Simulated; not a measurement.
# Bands by layer and vacuum level of the (001) face of hcp Tl (6-atom slab), part 3 of 3

How far below the vacuum do the levels of the (001) face of hcp Tl (6-atom slab) lie, and where along the normal do they sit?

DFT, PBEsol, plane-wave PAW, default files, scalar-relativistic (the session's first sound run).

So far, work function, upper face (eV): step 3 (relaxing the atoms) 3.74; step 4 (layer-resolved bands, DOS and potential) 3.74.

## 5. With spin–orbit coupling

This step: DFT, PBEsol, plane-wave PAW, default files, with spin-orbit coupling.

Spin–orbit coupling splits and shifts levels of heavy atoms, so the bands are solved again with spinors.

Contents of input.yaml:

```yaml
crystal:
  lattice:
    - [3.456, 0.0, 0.0]
    - [-1.728, 2.9929837955, 0.0]
    - [0.0, 0.0, 29.8125]
  atoms:
    - { symbol: Tl, position: [0.3333333333, 0.6666666667, 0.7304164963] }
    - { symbol: Tl, position: [0.6666666667, 0.3333333333, 0.6376499576] }
    - { symbol: Tl, position: [0.3333333333, 0.6666666667, 0.546331237] }
    - { symbol: Tl, position: [0.6666666667, 0.3333333333, 0.453668763] }
    - { symbol: Tl, position: [0.3333333333, 0.6666666667, 0.3623500424] }
    - { symbol: Tl, position: [0.6666666667, 0.3333333333, 0.2695835037] }
kpoints:
  mp_grid: { grid: [12, 12, 1] }
  band_path:
    path:
      - [0.3333333333333, 0.3333333333333, 0.0]
      - [0.0, 0.0, 0.0]
      - [0.5, 0.0, 0.0]
      - [0.3333333333333, 0.3333333333333, 0.0]
    npoints: 20
scf:
  occupations: { method: fermi_dirac, width: 0.05 }
  n_extra_bands: 22
hamiltonian:
  xc: pbesol
  pseudopotentials: { kind: paw_fr }
output:
  forces: true
  write_potential: true
  volumetric_format: []
  fatbands: true
magnetization:
  noncollinear: true
  spin_orbit: true
```

Run with:

```bash
> dft run input.yaml --threads 2 --pin off --max-ram 6144MiB --backend cpu --events-out ev --progress --plain --runs-dir out
```

Elapsed: 7.5 min, on 2 threads of Arm Neoverse V1, shared host; peak memory 2.2 GiB; 15 min of CPU time.

This step gave:

```
free energy               : -67983.5475 eV
energy at zero smearing   : -67983.5358 eV
smearing term TS          : 0.02336 eV
Fermi energy              : 3.917 eV
work function, upper face : 3.857 eV
work function, lower face : 3.857 eV
```

Electronic bands along the path, in eV, zero at the Fermi level; # counts the bands kept:

| point | #9 | #10 | #13 | #14 | #15 | #16 | #17 | #18 |
| --- | --- | --- | --- | --- | --- | --- | --- | --- |
| K | -0.94 | -0.94 | -0.51 | -0.51 | -0.15 | -0.15 | -0.03 | -0.03 |
| halfway | 0.28 | 0.28 | 1.92 | 1.92 | 2.12 | 2.12 | 2.53 | 2.53 |
| Γ | -0.88 | -0.88 | 2.69 | 2.69 | 3.53 | 3.53 | 4.25 | 4.25 |
| halfway | 0.08 | 0.08 | 2.03 | 2.03 | 2.25 | 2.25 | 2.77 | 2.77 |
| M | -2.11 | -2.11 | -1.18 | -1.18 | -0.77 | -0.77 | -0.04 | -0.04 |
| halfway | -1.66 | -1.66 | -0.95 | -0.95 | -0.44 | -0.44 | 0.31 | 0.31 |
| K | -0.94 | -0.94 | -0.51 | -0.51 | -0.15 | -0.15 | -0.03 | -0.03 |

Side by side:

| quantity | this run | base run | difference |
| --- | --- | --- | --- |
| work function, upper face (eV) | 3.8571 | 3.7387 | 0.118 |
| work function, lower face (eV) | 3.8571 | 3.7387 | 0.118 |

One result that differs is the work function, upper face, 3.86 eV against 3.74 eV.

## 6. With RPBE

This step: DFT, RPBE, plane-wave PAW, default files, scalar-relativistic.

The run is repeated with RPBE on the same cell, to see how much the levels hang on the functional.

Contents of input.yaml:

```yaml
crystal:
  lattice:
    - [3.456, 0.0, 0.0]
    - [-1.728, 2.9929837955, 0.0]
    - [0.0, 0.0, 29.8125]
  atoms:
    - { symbol: Tl, position: [0.3333333333, 0.6666666667, 0.7304164963] }
    - { symbol: Tl, position: [0.6666666667, 0.3333333333, 0.6376499576] }
    - { symbol: Tl, position: [0.3333333333, 0.6666666667, 0.546331237] }
    - { symbol: Tl, position: [0.6666666667, 0.3333333333, 0.453668763] }
    - { symbol: Tl, position: [0.3333333333, 0.6666666667, 0.3623500424] }
    - { symbol: Tl, position: [0.6666666667, 0.3333333333, 0.2695835037] }
kpoints:
  mp_grid: { grid: [12, 12, 1] }
scf:
  occupations: { method: fermi_dirac, width: 0.05 }
  n_extra_bands: 11
hamiltonian:
  xc: rpbe
  pseudopotentials: { kind: paw }
output:
  forces: true
  write_potential: true
  volumetric_format: []
  eigenstates:
    kpoints:
      - [0.33333333, 0.33333333, 0.0]
      - [0.31666667, 0.31666667, 0.0]
      - [0.3, 0.3, 0.0]
      - [0.28333333, 0.28333333, 0.0]
      - [0.26666667, 0.26666667, 0.0]
      - [0.25, 0.25, 0.0]
      # [... 40 more points ...]
      - [0.36666667, 0.26666667, 0.0]
      - [0.35, 0.3, 0.0]
    e_range: [-8.0, 4.0]
    unfold:
      supercell_matrix: [[1, 0, 0], [0, 1, 0], [0, 0, 1]]
      layers:
        axis: 3
        edges: [0.135412, 0.315967, 0.453616, 0.546384, 0.684033, 0.864588]
```

Wall time 23 s (2 threads); peak memory 0.74 GiB; 46 s of CPU time.

Numbers from this step:

```
free energy               : -68754.1205 eV
energy at zero smearing   : -68754.1082 eV
smearing term TS          : 0.02456 eV
Fermi energy              : 4.382 eV
work function, upper face : 3.478 eV
work function, lower face : 3.478 eV
```

A(k,E), total over k along the path and E. Zero: Fermi level.

Ten even steps from '_' (0.02 eV⁻¹) to '@' (6.78 eV⁻¹), each cell a mean:
```
::..--::::..++::__..::::::::::..__::--........____::----..::
..--==++--++==____________________..::..::..__..::----::....
==----::..++::::..______________..::----::..::..____--::::--
====--..++--..____::::::::::::::..__::::::--__________++**==
--==..::++::..________________________::::....____..::------
**----**==--..::__________________..::--::....::::::__..++##
--==##++--....__::..__________..::..__----....____..::::..--
##%%**::____....__..::::::::::..____::__--::..::--::::==**##
::..__________....______________....____..====--------====::
________________..::__________....________----------==..____
____________________::::::::::______________--====::________
____________________________________________________________
____________________________________________________________
....--::..________________________________..________________
@@%%--::..::__________________________::::--==::::--++##@@@@
**==::..::__::..____________________::__::..--**##**++====**
__--::....::__..::..____________::..__::..::::--------==::__
____::::::__::..__..::::::::::..____::__..::::====--::______
____..::::::__....______________..::__....::--..____________
______::::..::__..::::..____::::..__....::--________________
________--::..::______..::..______::..::::..________________
________..--::....::__________..::..::::::__________________
```
Columns: k along the path (Å⁻¹) from 0 to 2.87; rows upwards: E (eV) from -7.7 to 2.65.

Peaks of A(k,E) at the labelled points: for each region the eleven nearest the zero at most, each over 6 % of that point's highest, and the highest may be left out; weight and spread sum the levels within three half widths or 0.3 eV, so near peaks share levels. Peaks of the spectral function, the first 40 of 78 rows:

| point | weight on | E (eV) | A (1/eV) | weight near the peak | rms spread of levels (eV) |
| --- | --- | --- | --- | --- | --- |
| K | total | -4.34 | 9.865 | 6 | 0.176 |
| K | total | -4.12 | 9.125 | 4 | 0.112 |
| K | total | -1.22 | 4.354 | 1 | 0 |
| K | total | -0.68 | 9.222 | 3 | 0.067 |
| K | total | -0.14 | 4.98 | 3 | 0.126 |
| K | total | 0.12 | 8.562 | 3 | 0.126 |
| K | total | 0.66 | 4.427 | 1 | 0 |
| K | total | 1.22 | 8.233 | 2 | 0 |
| K | total | 1.6 | 4.419 | 1 | 0 |
| K | total | 2.44 | 4.086 | 1 | 0 |
| K | top | -4.12 | 2.15 | 0.863 | 0.11 |
| K | top | -1.22 | 0.28 | 0.055 | 0 |
| K | top | -0.8 | 0.942 | 0.403 | 0.07 |
| K | top | -0.68 | 1.162 | 0.403 | 0.07 |
| K | top | -0.14 | 1.205 | 0.696 | 0.129 |
| K | top | 0.12 | 1.892 | 0.696 | 0.129 |
| K | top | 0.66 | 1.13 | 0.262 | 0 |
| K | top | 1.22 | 1.563 | 0.378 | 0 |
| K | top | 1.6 | 0.847 | 0.192 | 0 |
| K | top | 2.44 | 0.356 | 0.083 | 0 |
| K | middle | -4.56 | 2.199 | 0.612 | 0.07 |
| K | middle | -4.12 | 1.646 | 0.465 | 0.084 |
| K | middle | -1.22 | 1.146 | 0.276 | 0 |
| K | middle | -0.68 | 1.919 | 0.496 | 0.037 |
| K | middle | -0.14 | 0.989 | 0.372 | 0.131 |
| K | middle | 0.12 | 0.72 | 0.372 | 0.131 |
| K | middle | 0.66 | 0.531 | 0.117 | 0 |
| K | middle | 1.22 | 1.555 | 0.383 | 0 |
| K | middle | 1.6 | 0.554 | 0.119 | 0 |
| K | middle | 2.44 | 0.94 | 0.233 | 0 |
| Γ | total | -6.88 | 3.999 | 1 | 0 |
| Γ | total | -5.68 | 4.001 | 1 | 0 |
| Γ | total | -2.36 | 3.941 | 1 | 0 |
| Γ | total | -0.96 | 3.958 | 1 | 0 |
| Γ | total | 0.86 | 4.006 | 1 | 0 |
| Γ | total | 2.44 | 4.064 | 1 | 0 |
| Γ | top | -6.88 | 0.816 | 0.205 | 0 |
| Γ | top | -5.68 | 0.46 | 0.114 | 0 |
| Γ | top | -2.36 | 0.608 | 0.154 | 0 |
| Γ | top | -0.96 | 1.064 | 0.269 | 0 |

The planar mean, electrostatic potential oscillates, so the rows of the table below give means over windows of 2.76 Å about each position, cut where the curve ends. Its maxima inside the range that stand out by 2 % of the span (Å: eV): 9.4: 0.967, 12.2: 0.939, 14.9: 1.12, 17.6: 0.939, 20.4: 0.967. Its minima: 8.0: -12.2, 10.7: -12.1, 13.6: -12.2, 16.2: -12.2, 19.1: -12.1, 21.8: -12.2.

From the Fermi level. Table of planar mean, electrostatic potential by z; means over each step:

z (Å), planar mean, electrostatic potential (eV) and a bar from the least value:
```
     1.38        3.5 ##############################
     4.14        3.5 ##############################
     6.90       -2.4 ##########
     9.66       -5.4 
    12.42       -5.6 
    15.18       -5.4 #
    17.94       -5.6 
    20.70       -5.4 
    23.46        0.6 ####################
    26.22        3.5 ##############################
    28.98        3.5 ##############################
```

Levels are drawn here with a half width of 0.08 eV, so heights of A(k,E) don't compare between steps with other widths.

The two runs compared:

| quantity | this run | base run | difference |
| --- | --- | --- | --- |
| work function, upper face (eV) | 3.478 | 3.7387 | -0.261 |
| work function, lower face (eV) | 3.478 | 3.7387 | -0.261 |

One result that differs is the work function, upper face, 3.48 eV against 3.74 eV.

## 7. Maps in the surface zone

This step: DFT, PBEsol, plane-wave PAW, default files, scalar-relativistic.

Analysers record intensity over the zone at fixed energy, so the same weights are taken on a square grid of wave vectors.

input.yaml, the sections that differ from step 6:

```yaml
hamiltonian:
  xc: pbesol
  pseudopotentials: { kind: paw }
output:
  forces: true
  write_potential: true
  volumetric_format: []
  eigenstates:
    kpoints:
      - [0.2838486, -0.2621296, 0.0]
      - [0.3733675, -0.3068891, 0.0]
      - [0.4628864, -0.3516485, 0.0]
      - [-0.4475946, -0.396408, 0.0]
      - [-0.3580757, -0.4411675, 0.0]
      - [-0.2685568, -0.4859269, 0.0]
      # [... 73 more points ...]
      - [-0.0895189, 0.0447595, 0.0]
      - [0.0, 0.0, 0.0]
    e_range: [-3.0, 1.5]
    unfold:
      supercell_matrix: [[1, 0, 0], [0, 1, 0], [0, 0, 1]]
      layers:
        axis: 3
        edges: [0.135412, 0.315967, 0.453616, 0.546384, 0.684033, 0.864588]
# crystal, kpoints, scf: as in step 6
```

The job ended after 34 s (2 threads; peak memory 0.93 GiB).

This step gave:

```yaml
free_energy: -67773.5863 eV
energy_at_zero_smearing: -67773.5740 eV
smearing_term_ts: 0.02461 eV
fermi_energy: 4.065 eV
work_function_upper_face: 3.739 eV
work_function_lower_face: 3.739 eV
```

A(k, E = +0.00 eV), top over kx and ky. Zero: Fermi level; centre [0, 0, 0]; axes [1, 0, 0], [0, 1, 0].

Values in eV⁻¹, 12 rows by 16 columns, each cell a mean:
```
0.29 0.37 0.15 0.27 0.66 0.80 0.46 0.49 0.49 0.46 0.80 0.66 0.27 0.15 0.37 0.29
0.43 0.19 0.38 0.53 0.63 0.22 0.15 0.06 0.06 0.15 0.22 0.63 0.53 0.38 0.19 0.43
0.29 0.36 0.14 0.19 0.61 1.00 0.55 0.22 0.22 0.55 1.00 0.61 0.19 0.14 0.36 0.29
0.45 0.44 0.11 0.11 0.33 0.46 0.35 0.49 0.49 0.35 0.46 0.33 0.11 0.11 0.44 0.45
0.66 0.23 0.11 0.25 0.57 0.28 0.26 0.19 0.19 0.26 0.28 0.57 0.25 0.11 0.23 0.66
0.56 0.51 0.66 0.25 0.40 0.47 0.04 0.02 0.02 0.04 0.47 0.40 0.25 0.66 0.51 0.56
0.56 0.51 0.66 0.25 0.40 0.47 0.04 0.02 0.02 0.04 0.47 0.40 0.25 0.66 0.51 0.56
0.66 0.23 0.11 0.25 0.57 0.28 0.26 0.19 0.19 0.26 0.28 0.57 0.25 0.11 0.23 0.66
0.45 0.44 0.11 0.11 0.33 0.46 0.35 0.49 0.49 0.35 0.46 0.33 0.11 0.11 0.44 0.45
0.29 0.36 0.14 0.19 0.61 1.00 0.55 0.22 0.22 0.55 1.00 0.61 0.19 0.14 0.36 0.29
0.43 0.19 0.38 0.53 0.63 0.22 0.15 0.06 0.06 0.15 0.22 0.63 0.53 0.38 0.19 0.43
0.29 0.37 0.15 0.27 0.66 0.80 0.46 0.49 0.49 0.46 0.80 0.66 0.27 0.15 0.37 0.29
```
Columns: kx (Å⁻¹) from -1.30 to 1.30; rows upwards: ky (Å⁻¹) from -1.30 to 1.30.

A(k, E = -0.50 eV), top over kx and ky. Zero: Fermi level; centre [0, 0, 0]; axes [1, 0, 0], [0, 1, 0].

Ten even steps from '_' (0.04 eV⁻¹) to '@' (1.17 eV⁻¹):
```
__==##::__::==::..::==::__::##==__
____::%%::==__--**--__==::%%::____
____--@@::--__**--**__--::@@--____
__----..__::**......**::__..----__
::::__....==____::____==....__::::
==::..==..______________..==..::==
==__++....____--##--____....++__==
@@__..==____--..__..--____==..__@@
::::--__..__##______##__..__--::::
@@__..==____--..__..--____==..__@@
==__++....____--##--____....++__==
==::..==..______________..==..::==
::::__....==____::____==....__::::
__----..__::**......**::__..----__
____--@@::--__**--**__--::@@--____
____::%%::==__--**--__==::%%::____
__==##::__::==::..::==::__::##==__
```
Columns: kx (Å⁻¹) from -1.30 to 1.30; rows upwards: ky (Å⁻¹) from -1.30 to 1.30.

Levels are drawn here with a half width of 0.1 eV, so heights of A(k,E) don't compare between steps with other widths.

In the map at +0.00 eV the intensity peaks 1.39 Å⁻¹ from the map's centre (the map runs past the first zone), and 33 % of the points pass 30 % of that peak; the grid step of 0.16 Å⁻¹ is coarse against sharp contours.

## 8. Spin texture

This step: DFT, PBEsol, plane-wave PAW, default files, with spin-orbit coupling.

Spinor states on a small grid round the zone centre. With an inversion centre and no moments every level is a pair of opposite spins, so no net spin is expected.

Contents of input.yaml:

```yaml
crystal:
  lattice:
    - [3.456, 0.0, 0.0]
    - [-1.728, 2.9929837955, 0.0]
    - [0.0, 0.0, 29.8125]
  atoms:
    - { symbol: Tl, position: [0.3333333333, 0.6666666667, 0.7304164963] }
    - { symbol: Tl, position: [0.6666666667, 0.3333333333, 0.6376499576] }
    - { symbol: Tl, position: [0.3333333333, 0.6666666667, 0.546331237] }
    - { symbol: Tl, position: [0.6666666667, 0.3333333333, 0.453668763] }
    - { symbol: Tl, position: [0.3333333333, 0.6666666667, 0.3623500424] }
    - { symbol: Tl, position: [0.6666666667, 0.3333333333, 0.2695835037] }
kpoints:
  mp_grid: { grid: [12, 12, 1] }
  band_path:
    path:
      - [-0.2200158, -0.0805314, 0.0]
      - [-0.1650118, -0.1080333, 0.0]
      - [-0.1100079, -0.1355353, 0.0]
      - [-0.0550039, -0.1630373, 0.0]
      - [0.0, -0.1905393, 0.0]
      - [0.0550039, -0.2180412, 0.0]
      # [... 73 more points ...]
      - [0.1650118, 0.1080333, 0.0]
      - [0.2200158, 0.0805314, 0.0]
    npoints: 1
scf:
  occupations: { method: fermi_dirac, width: 0.05 }
  n_extra_bands: 22
hamiltonian:
  xc: pbesol
  pseudopotentials: { kind: paw_fr }
output:
  forces: true
  write_potential: true
  volumetric_format: []
  fatbands: true
magnetization:
  noncollinear: true
  spin_orbit: true
```

Run time: 9.7 min. Hardware: 2 threads; peak memory 2.6 GiB.

This step gave:

- free energy: -67983.5475 eV
- energy at zero smearing: -67983.5358 eV
- smearing term TS: 0.02336 eV
- Fermi energy: 3.917 eV
- work function, upper face: 3.857 eV
- work function, lower face: 3.857 eV

The spin that the program lists for each member of a degenerate pair is arbitrary, and the pair's sum vanishes, so no texture is drawn.

## 9. Outcome

```
work function : 3.74 eV
```

The Fermi level of the (001) face of hcp Tl (6-atom slab) lies 3.74 eV below the vacuum. No level with weight over 0.3 between −3.0 and 2.8 eV at the labelled points has over 36 % of its weight in the top region and under 6 % in the middle, the test used here for a surface state; levels near these limits can still be surface states of a thicker slab. At 21.2 eV the valence spectrum has its highest listed peaks within 9.75 eV at 0.7 eV (Tl 6p) and 4.6 eV (Tl 6s). At 1486.7 eV the valence spectrum has its highest listed peak within 13 eV at 11.4 eV (Tl 5d). The shell named is the one with most of the intensity, cross sections included, not always the one with most states there. With spin-orbit coupling on, the work function moves from 3.74 to 3.86 eV. With RPBE, the work function moves from 3.74 to 3.48 eV. Semilocal functionals put filled localised shells such as Tl 5d too near the top of the filled states. Small or evenly spaced maxima in the DOS and spectra can be ripples of the k-mesh or the slab's few quantum-well levels. The slab's own atoms span 13.7 Å, so bulk bands appear as a few quantum-well levels, and states of the two faces can mix.

[Logs are printed without paths, hosts, clocks, repeated set-up lines and the standing remarks that a program may print on its own settings, such as how far it seeks lower states.]

[Hosts, paths, dates, database ids (printed as entryN), source tags and the programs' standing remarks are cut or masked in the printed files.]

[Maps of the electrostatic potential energy from the program leave out the sawtooth potential of an applied field or a dipole correction, so their vacuum need not be flat; work functions include it.]
